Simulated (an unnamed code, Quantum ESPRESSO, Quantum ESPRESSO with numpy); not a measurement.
# Rb2Te: band edges in two programs, part 3 of 4

How far can the band-edge numbers of Rb2Te be trusted? Compute them twice, with different programs.

Quantum ESPRESSO 7.5 and the unnamed code; DFT LDA, scalar-relativistic, plane waves, GBRV ultrasoft pseudopotentials (the session's first sound run).

So far, gap on the ground-state mesh (eV): step 2 (ground state, Quantum ESPRESSO) 1.81.

### 5. Transport from the interpolated bands, Quantum ESPRESSO

The bands are interpolated by star functions and summed on a fine mesh. With rigid bands and one relaxation time τ, the Seebeck coefficient is free of τ and the conductivities scale with it.

This step: DFT LDA, scalar-relativistic, plane waves, GBRV ultrasoft pseudopotentials (Quantum ESPRESSO with numpy post-processing).

Numbers from this step:

```yaml
hole_density_of_states_mass_at_300_k: 16.9 m_e, all valleys
electron_density_of_states_mass_at_300_k: 0.279 m_e, all valleys; rough where light
gap_used: 1.808 eV
```

Mean of the diagonal. The Seebeck coefficient by n-type doping:

```
n-type doping (cm^-3)  300 K (μV/K)  600 K (μV/K)  900 K (μV/K)
               1.0e17          -527          -619          -673
               1.0e18          -330          -421          -475
               3.0e18          -240          -328          -382
               1.0e19          -149          -230          -281
               3.0e19         -85.3          -148          -194
               1.0e20         -40.5           -79          -112
               3.0e20         -20.5         -40.9         -61.7
               1.0e21         -15.2           -32             -
```

Mean of the diagonal. The Seebeck coefficient by p-type doping:

```
p-type doping (cm^-3)  300 K (μV/K)  600 K (μV/K)  900 K (μV/K)
               1.0e17          1014          1069          1043
               1.0e18           816           870           894
               3.0e18           721           776           800
               1.0e19           617           672           696
               3.0e19           523           577           602
               1.0e20           419           473           498
               3.0e20           324           379           403
               1.0e21           221           275           299
```

Settings: bands on 12×12×12 points, 491 star functions (5 a point), sums on 77×77×77; no shift of the gap.

### 6. Deformation potentials, Quantum ESPRESSO

Levels of different cells share no zero. Differences between bands need none; single edges are taken against the potential at the nuclei and a deep semicore band.

This step gave:

- bulk modulus: 15.2 GPa
- conduction volume potential: -0.288 eV, from the deepest semicore band
- valence volume potential: 1.187 eV, from the deepest semicore band
- C11: 23.4 GPa
- C12: 11 GPa
- C44: 5.6 GPa
- effective acoustic potentials: 0.29 eV, electrons, as the scattering model takes them: the volume part, with a shear part where a uniaxial potential or b and d were obtained; below cubic symmetry the r.m.s. over the strain directions that were run, each counted once
- volume deformation potential of the gap: -1.475 eV, dE_gap/dlnV
- pressure coefficient of the gap: 97 meV/GPa

Central differences at +-0.01; hydro per unit volume strain; trig: xy = yz = xz; mean over a degenerate set; potential at the nuclei: smooth potential under a Gaussian of 0.2 Å, mean over atoms; neither reference gives absolute potentials. Deformation, by row:

```
strain        band  point  kx (Å⁻¹)  ky (Å⁻¹)  kz (Å⁻¹)  dE/d(strain), from the electrostatic potential at the nuclei (eV)  the same from the deepest semicore band (eV)  lowest branch less the mean (eV)  highest branch less the mean (eV)
 hydro  conduction      Γ         0         0         0                                                             -0.339                                        -0.288                                 -                                  -
 hydro     valence      X    -0.761         0         0                                                              1.136                                         1.187                                 0                                  0
    zz  conduction      Γ         0         0         0                                                             -0.339                                        -0.289                                 -                                  -
    zz     valence      X    -0.761         0         0                                                              0.754                                         0.805                            -0.366                              0.366
    zz     valence      X         0         0    -0.761                                                              1.904                                         1.954                                 0                                  0
  trig  conduction      Γ         0         0         0                                                              -0.01                                        -0.014                                 -                                  -
  trig     valence      X    -0.761         0         0                                                             -0.004                                        -0.008                            -1.548                              1.548
```

One per cent more volume, by uniform scaling, moves the gap of 1.81 eV by -15 meV.

### 7. Zone-centre phonons and dielectric response, Quantum ESPRESSO

Polar scattering is set by the two dielectric constants and the longitudinal optical modes, which linear response at the zone centre gives.

This step: DFT LDA, scalar-relativistic, plane waves, GBRV ultrasoft pseudopotentials (Quantum ESPRESSO 7.5).

The input, ph.in:

```
phonons
 &inputph
    prefix='x',
    outdir='./tmp',
    fildyn='g.dyn',
    tr2_ph=1.0d-16,
    epsil=.true.,
 /
0.000000000 0.000000000 0.000000000
```

The input, scf.in:

```
 &control
    calculation='scf',
    prefix='x',
    outdir='./tmp',
    pseudo_dir='./pseudo',
    tprnfor=.true.,
    tstress=.true.,
 /
 &system
    ibrav=0,
    nat=3,
    ntyp=2,
    ecutwfc=40.0,
    ecutrho=240.0,
    occupations='fixed',
    nbnd=14,
 /
 &electrons
    conv_thr=1.0d-12,
    mixing_beta=0.7,
    electron_maxstep=100,
 /
ATOMIC_SPECIES
 Rb     85.4678  Rb.upf
 Te    127.6000  Te.upf
CELL_PARAMETERS angstrom
     0.000000000    4.130512711    4.130512711
     4.130512711    0.000000000    4.130512711
     4.130512711    4.130512711    0.000000000
ATOMIC_POSITIONS crystal
 Rb     0.250000000   0.250000000   0.250000000
 Rb     0.750000000   0.750000000   0.750000000
 Te     0.000000000   0.000000000   0.000000000
K_POINTS automatic
 6 6 6 0 0 0
```

Run with:

```bash
OMP_NUM_THREADS=1 mpirun -n 4 ph.x -nk 4 -in ph.in > ph.out
```

The program printed:

```text
[banner, memory and clock lines left out]
Program PHONON v.7.5

     ./tmp/x.save/

     IMPORTANT: XC functional enforced from input :
     Exchange-correlation= PZ
                           (   1   1   0   0   0   0   0)
     Any further DFT definition will be discarded
     Please, verify this is what you really want

     G-vector sticks info

     negative rho (up, down):  1.261E-01 0.000E+00
     Reading collected, re-writing distributed wavefunctions in ./tmp/

     Number and degeneracy of irreps per q-point
       N         xq(1)         xq(2)         xq(3)   N irreps
       1   0.000000000   0.000000000   0.000000000       3
        3   3   3

     Calculation of q =    0.0000000   0.0000000   0.0000000

     phonons

     bravais-lattice index     =            0
     lattice parameter (alat)  =      11.0387  a.u.
     unit-cell volume          =     951.1269 (a.u.)^3
     number of atoms/cell      =            3
     number of atomic types    =            2
     kinetic-energy cut-off    =      40.0000  Ry
     charge density cut-off    =     240.0000  Ry
     convergence threshold     =      1.0E-16
     beta                      =       0.7000
     number of iterations used =            4
     Exchange-correlation= PZ
                           (   1   1   0   0   0   0   0)

     celldm(1)=   11.03870  celldm(2)=    0.00000  celldm(3)=    0.00000
     celldm(4)=    0.00000  celldm(5)=    0.00000  celldm(6)=    0.00000

     crystal axes: (cart. coord. in units of alat)
               a(1) = (  0.0000  0.7071  0.7071 )
               a(2) = (  0.7071  0.0000  0.7071 )
               a(3) = (  0.7071  0.7071  0.0000 )

     reciprocal axes: (cart. coord. in units 2 pi/alat)
               b(1) = ( -0.7071  0.7071  0.7071 )
               b(2) = (  0.7071 -0.7071  0.7071 )
               b(3) = (  0.7071  0.7071 -0.7071 )

     Atoms inside the unit cell:

     Cartesian axes

     site n.  atom      mass           positions (alat units)
        1  Rb     85.4678   tau(    1) = (    0.35355    0.35355    0.35355  )
        2  Rb     85.4678   tau(    2) = (    1.06066    1.06066    1.06066  )
        3  Te    127.6000   tau(    3) = (    0.00000    0.00000    0.00000  )

     Computing dynamical matrix for
                    q = (   0.0000000   0.0000000   0.0000000 )

     49 Sym.Ops. (with q -> -q+G )

     G cutoff =  740.7764  (  59679 G-vectors)     FFT grid: ( 60, 60, 60)
     G cutoff =  493.8510  (  32647 G-vectors)  smooth grid: ( 45, 45, 45)
     number of k points=    16
                       cart. coord. in units 2pi/alat
        k(    1) = (   0.0000000   0.0000000   0.0000000), wk =   0.0092593
        k(    2) = (   0.1178511   0.1178511  -0.1178511), wk =   0.0740741
        k(    3) = (   0.2357023   0.2357023  -0.2357023), wk =   0.0740741
        k(    4) = (  -0.3535534  -0.3535534   0.3535534), wk =   0.0370370
        k(    5) = (   0.2357023   0.0000000  -0.0000000), wk =   0.0555556
        k(    6) = (   0.3535534   0.1178511  -0.1178511), wk =   0.2222222
        k(    7) = (  -0.2357023  -0.4714045   0.4714045), wk =   0.2222222
        k(    8) = (  -0.1178511  -0.3535534   0.3535534), wk =   0.2222222
        k(    9) = (   0.0000000  -0.2357023   0.2357023), wk =   0.1111111
        k(   10) = (   0.4714045   0.0000000  -0.0000000), wk =   0.0555556
        k(   11) = (  -0.1178511  -0.5892557   0.5892557), wk =   0.2222222
        k(   12) = (  -0.0000000  -0.4714045   0.4714045), wk =   0.1111111
        k(   13) = (  -0.7071068   0.0000000   0.0000000), wk =   0.0277778
        k(   14) = (  -0.2357023  -0.4714045   0.7071068), wk =   0.2222222
        k(   15) = (  -0.1178511  -0.3535534   0.5892557), wk =   0.2222222
        k(   16) = (  -0.7071068   0.2357023   0.0000000), wk =   0.1111111

     PseudoPot. # 1 for Rb read from file:
     ./pseudo/Rb.upf
     Pseudo is Ultrasoft + core correction, Zval =  9.0
     Using radial grid of  881 points,  6 beta functions with:
                l(1) =   0
                l(2) =   0
                l(3) =   1
                l(4) =   1
                l(5) =   2
                l(6) =   2
     Q(r) pseudized with  8 coefficients,  rinner =    1.900   1.900   1.900
                                                       1.900   1.900

     PseudoPot. # 2 for Te read from file:
     ./pseudo/Te.upf
     Pseudo is Ultrasoft + core correction, Zval =  6.0
     Using radial grid of  891 points,  5 beta functions with:
                l(1) =   0
                l(2) =   0
                l(3) =   1
                l(4) =   1
                l(5) =   2
     Q(r) pseudized with  6 coefficients,  rinner =    1.800   1.800   1.800
                                                       1.800   1.800

     Mode symmetry, O_h (m-3m)  point group:

     Electric field:
     Dielectric constant
     Born effective charges as d Force / d E

     Atomic displacements:
     There are    3 irreducible representations

     Representation     1      3 modes -  To be done

     Representation     2      3 modes -  To be done

     Representation     3      3 modes -  To be done

     Alpha used in Ewald sum =   2.3000

     negative rho (up, down):  1.261E-01 0.000E+00

     Electric Fields Calculation

      thresh= 1.000E-02 alpha_mix =  0.700 |ddv_scf|^2 =  2.072E-07

      thresh= 4.552E-05 alpha_mix =  0.700 |ddv_scf|^2 =  3.678E-08

      thresh= 1.918E-05 alpha_mix =  0.700 |ddv_scf|^2 =  2.105E-10

      thresh= 1.451E-06 alpha_mix =  0.700 |ddv_scf|^2 =  1.615E-11

      thresh= 4.019E-07 alpha_mix =  0.700 |ddv_scf|^2 =  3.652E-13

      thresh= 6.043E-08 alpha_mix =  0.700 |ddv_scf|^2 =  6.396E-16

      thresh= 2.529E-09 alpha_mix =  0.700 |ddv_scf|^2 =  2.451E-17

     End of electric fields calculation

          Dielectric constant in cartesian axis

          (       3.621388715      -0.000000000      -0.000000000 )
          (      -0.000000000       3.621388715      -0.000000000 )
          (      -0.000000000      -0.000000000       3.621388715 )

          Effective charges (d Force / dE) in cartesian axis without acoustic sum rule applied (asr)

           atom    1  Rb    Mean Z*:        0.94339
      Ex  (        0.94339        0.00000        0.00000 )
      Ey  (        0.00000        0.94339        0.00000 )
      Ez  (        0.00000        0.00000        0.94339 )
           atom    2  Rb    Mean Z*:        0.94339
      Ex  (        0.94339        0.00000       -0.00000 )
      Ey  (        0.00000        0.94339        0.00000 )
      Ez  (       -0.00000        0.00000        0.94339 )
           atom    3  Te    Mean Z*:       -1.88329
      Ex  (       -1.88329        0.00000       -0.00000 )
      Ey  (        0.00000       -1.88329       -0.00000 )
      Ez  (       -0.00000       -0.00000       -1.88329 )

          Effective charges Sum: Mean:        0.00349
              0.00349        0.00000        0.00000
              0.00000        0.00349        0.00000
             -0.00000        0.00000        0.00349

          Effective charges (d Force / dE) in cartesian axis with asr applied:
           atom    1  Rb    Mean Z*:        0.94222
      E*x (        0.94222       -0.00000        0.00000 )
      E*y (       -0.00000        0.94222       -0.00000 )
      E*z (        0.00000       -0.00000        0.94222 )
           atom    2  Rb    Mean Z*:        0.94222
      E*x (        0.94222       -0.00000       -0.00000 )
      E*y (       -0.00000        0.94222        0.00000 )
      E*z (       -0.00000        0.00000        0.94222 )
           atom    3  Te    Mean Z*:       -1.88445
      E*x (       -1.88445        0.00000       -0.00000 )
      E*y (        0.00000       -1.88445       -0.00000 )
      E*z (       -0.00000       -0.00000       -1.88445 )

     Representation #   1 modes #   1   2   3

     Self-consistent Calculation

      thresh= 1.000E-02 alpha_mix =  0.700 |ddv_scf|^2 =  1.212E-07

      thresh= 3.482E-05 alpha_mix =  0.700 |ddv_scf|^2 =  1.809E-08

      thresh= 1.345E-05 alpha_mix =  0.700 |ddv_scf|^2 =  3.170E-11

      thresh= 5.631E-07 alpha_mix =  0.700 |ddv_scf|^2 =  8.523E-13

      thresh= 9.232E-08 alpha_mix =  0.700 |ddv_scf|^2 =  4.054E-15

      thresh= 6.367E-09 alpha_mix =  0.700 |ddv_scf|^2 =  6.653E-18

     End of self-consistent calculation

     Convergence has been achieved

     Representation #   2 modes #   4   5   6

     Self-consistent Calculation

      thresh= 1.000E-02 alpha_mix =  0.700 |ddv_scf|^2 =  2.031E-08

      thresh= 1.425E-05 alpha_mix =  0.700 |ddv_scf|^2 =  4.169E-09

      thresh= 6.457E-06 alpha_mix =  0.700 |ddv_scf|^2 =  2.441E-11

[...]
thresh= 1.244E-09 alpha_mix =  0.700 |ddv_scf|^2 =  3.451E-18

     End of self-consistent calculation

     Convergence has been achieved

     Representation #   3 modes #   7   8   9

     Self-consistent Calculation

      thresh= 1.000E-02 alpha_mix =  0.700 |ddv_scf|^2 =  6.004E-08

      thresh= 2.450E-05 alpha_mix =  0.700 |ddv_scf|^2 =  8.276E-09

      thresh= 9.097E-06 alpha_mix =  0.700 |ddv_scf|^2 =  1.301E-10

      thresh= 1.140E-06 alpha_mix =  0.700 |ddv_scf|^2 =  3.361E-12

      thresh= 1.833E-07 alpha_mix =  0.700 |ddv_scf|^2 =  4.212E-14

      thresh= 2.052E-08 alpha_mix =  0.700 |ddv_scf|^2 =  1.074E-16

      thresh= 1.036E-09 alpha_mix =  0.700 |ddv_scf|^2 =  4.361E-18

     End of self-consistent calculation

     Convergence has been achieved

     Number of q in the star =    1
     List of q in the star:
          1   0.000000000   0.000000000   0.000000000

          Dielectric constant in cartesian axis

          (       3.621388715      -0.000000000      -0.000000000 )
          (      -0.000000000       3.621388715      -0.000000000 )
          (      -0.000000000      -0.000000000       3.621388715 )

          Effective charges (d Force / dE) in cartesian axis without acoustic sum rule applied (asr)

           atom    1  Rb    Mean Z*:        0.94339
      Ex  (        0.94339        0.00000        0.00000 )
      Ey  (        0.00000        0.94339        0.00000 )
      Ez  (        0.00000        0.00000        0.94339 )
           atom    2  Rb    Mean Z*:        0.94339
      Ex  (        0.94339        0.00000       -0.00000 )
      Ey  (        0.00000        0.94339        0.00000 )
      Ez  (       -0.00000        0.00000        0.94339 )
           atom    3  Te    Mean Z*:       -1.88329
      Ex  (       -1.88329        0.00000       -0.00000 )
      Ey  (        0.00000       -1.88329       -0.00000 )
      Ez  (       -0.00000       -0.00000       -1.88329 )

          Effective charges Sum: Mean:        0.00349
              0.00349        0.00000        0.00000
              0.00000        0.00349        0.00000
             -0.00000        0.00000        0.00349

          Effective charges (d Force / dE) in cartesian axis with asr applied:
           atom    1  Rb    Mean Z*:        0.94222
      E*x (        0.94222       -0.00000        0.00000 )
      E*y (       -0.00000        0.94222       -0.00000 )
      E*z (        0.00000       -0.00000        0.94222 )
           atom    2  Rb    Mean Z*:        0.94222
      E*x (        0.94222       -0.00000       -0.00000 )
      E*y (       -0.00000        0.94222        0.00000 )
      E*z (       -0.00000        0.00000        0.94222 )
           atom    3  Te    Mean Z*:       -1.88445
      E*x (       -1.88445        0.00000       -0.00000 )
      E*y (        0.00000       -1.88445       -0.00000 )
      E*z (       -0.00000       -0.00000       -1.88445 )

     Diagonalizing the dynamical matrix

     q = (    0.000000000   0.000000000   0.000000000 )

 **************************************************************************
     freq (    1) =      -0.181977 [THz] =      -6.070115 [cm-1]
     freq (    2) =      -0.181977 [THz] =      -6.070115 [cm-1]
     freq (    3) =      -0.181977 [THz] =      -6.070115 [cm-1]
     freq (    4) =       2.271185 [THz] =      75.758579 [cm-1]
     freq (    5) =       2.271185 [THz] =      75.758579 [cm-1]
     freq (    6) =       2.271185 [THz] =      75.758579 [cm-1]
     freq (    7) =       2.723907 [THz] =      90.859767 [cm-1]
     freq (    8) =       2.723907 [THz] =      90.859767 [cm-1]
     freq (    9) =       2.723907 [THz] =      90.859767 [cm-1]
 **************************************************************************

     Mode symmetry, O_h (m-3m)  point group:

     freq (   1-   3) =         -6.1  [cm-1]   --> T_1u G_15  G_4- I
     freq (   4-   6) =         75.8  [cm-1]   --> T_2g G_25' G_5+ R
     freq (   7-   9) =         90.9  [cm-1]   --> T_1u G_15  G_4- I
```

ε∞:

```
3.62 0.00 0.00
0.00 3.62 0.00
0.00 0.00 3.62
```

Born charge (rows field, columns displacement), before the sum rule (e), principal values of the symmetric part by kind of site:

```
atom  atoms with these values    low  middle   high   mean
 Rb1                        2   0.94    0.94   0.94   0.94
 Te3                        1  -1.88   -1.88  -1.88  -1.88
```

In full for Te3:

```
-1.88  0.00  0.00
 0.00 -1.88  0.00
 0.00  0.00 -1.88
```

Normalised displacements of the dynamical-matrix file; no sum rule. The modes at Γ (shares of kinetic energy by element, %) (negative means imaginary):

```
mode  frequency (cm⁻¹)           symmetry  Rb %  Te %
   1              -6.1   T_1u G_15 G_4- I    57    43
   2              -6.1   T_1u G_15 G_4- I    57    43
   3              -6.1   T_1u G_15 G_4- I    57    43
   4              75.8  T_2g G_25' G_5+ R   100     0
   5              75.8  T_2g G_25' G_5+ R   100     0
   6              75.8  T_2g G_25' G_5+ R   100     0
   7              90.9   T_1u G_15 G_4- I    43    57
   8              90.9   T_1u G_15 G_4- I    43    57
   9              90.9   T_1u G_15 G_4- I    43    57
```

Displacements in mode 6 (75.8 cm⁻¹), the largest set to 1:
```
Rb1  1.00  0.81 -0.36
Rb2 -1.00 -0.81  0.36
Te3  0.00  0.00  0.00
```

Displacements in mode 7 (90.9 cm⁻¹), the largest set to 1:
```
Rb1 -0.02  0.03 -0.74
Rb2 -0.02  0.03 -0.74
Te3  0.03 -0.04  1.00
```

The ε∞ is isotropic, 3.62. Mean Born charge (rows field, columns displacement), before the sum rule: Rb1 0.94, Te3 -1.88 e.

(Continued in part 4 of 4.)

[Launcher and loader lines and one remark on files are left out of these logs.]

[Logs are printed without paths, hosts, clocks, repeated set-up lines and the standing remarks that a program may print on its own settings, such as how far it seeks lower states.]

[Hosts, paths, dates, database ids (printed as entryN), source tags and the programs' standing remarks are cut or masked in the printed files.]
